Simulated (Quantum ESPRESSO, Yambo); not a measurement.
Two runs on SiC (Moissanite).

The structure is hexagonal, space group P6_3mc (No. 186). The conventional cell has a = 3.076 Å, b = 3.076 Å, c = 5.048 Å, α = 90.00°, β = 90.00°, γ = 120.00°. Si has 4 C at 1.87 to 1.94 Å nearest. C has 4 Si at 1.87 to 1.94 Å nearest. Farther neighbours are not listed.

```
Si C
1.0
     3.07600    0.00000    0.00000
    -1.53800    2.66389    0.00000
     0.00000    0.00000    5.04800
Si C
2 2
Direct
  0.33333 0.66667 0.00000
  0.66667 0.33333 0.50000
  0.33333 0.66667 0.38500
  0.66667 0.33333 0.88500
```

The cell and positions come from the Crystallography Open Database and are kept as given unless a step says otherwise.

The first (Yambo, G0W0 on PBE, norm-conserving files, 6×6×4 mesh, 116 bands, screening to 142.9 eV, Godby-Needs plasmon pole) moved the gap on the mesh from 2.33 eV to 2.92 eV.

What gap does the second give (Yambo, G0W0 on PBE, norm-conserving files, 6×6×4 mesh, 273 bands, screening to 217.7 eV, Godby-Needs plasmon pole)?

3.07 eV, that is +0.15 eV from the first. More bands and a higher cutoff deepen the correlation part, unequally for the two edges.

In the G0W0 run levels were corrected at 3 k points alone, so a gap called «on the mesh» is the least over those, and an edge elsewhere would be missed.

Measured cost of this study's runs, whether or not they are used above (PBE, SiC, 4 atoms, k-mesh 6×6×4, cutoff 74 Ry), all on 8 MPI ranks of Intel Xeon Platinum 8488C (Sapphire Rapids), shared host:

| program | run | bands | wall time |
| --- | --- | --- | --- |
| Quantum ESPRESSO's pw.x | SCF | – | 3.6 s |
| Quantum ESPRESSO's pw.x | states at fixed density | 273 | 26 s |

Each time is that of one step. Some steps read the files of earlier runs, which need not all be listed here.

[Paths, hosts, dates, memory and timing lines, banners, echoed tables and standing remarks are left out of the program output.]

[Logs are printed without paths, hosts, clocks, repeated set-up lines and the standing remarks that a program may print on its own settings, such as how far it seeks lower states.]

[Runs of the session that timed out or met a known fault of the program may be left out.]

[Hosts, paths, dates, database ids (printed as entryN), source tags and the programs' standing remarks are cut or masked in the printed files.]

[This study's Quantum ESPRESSO runs used version 7.5.]
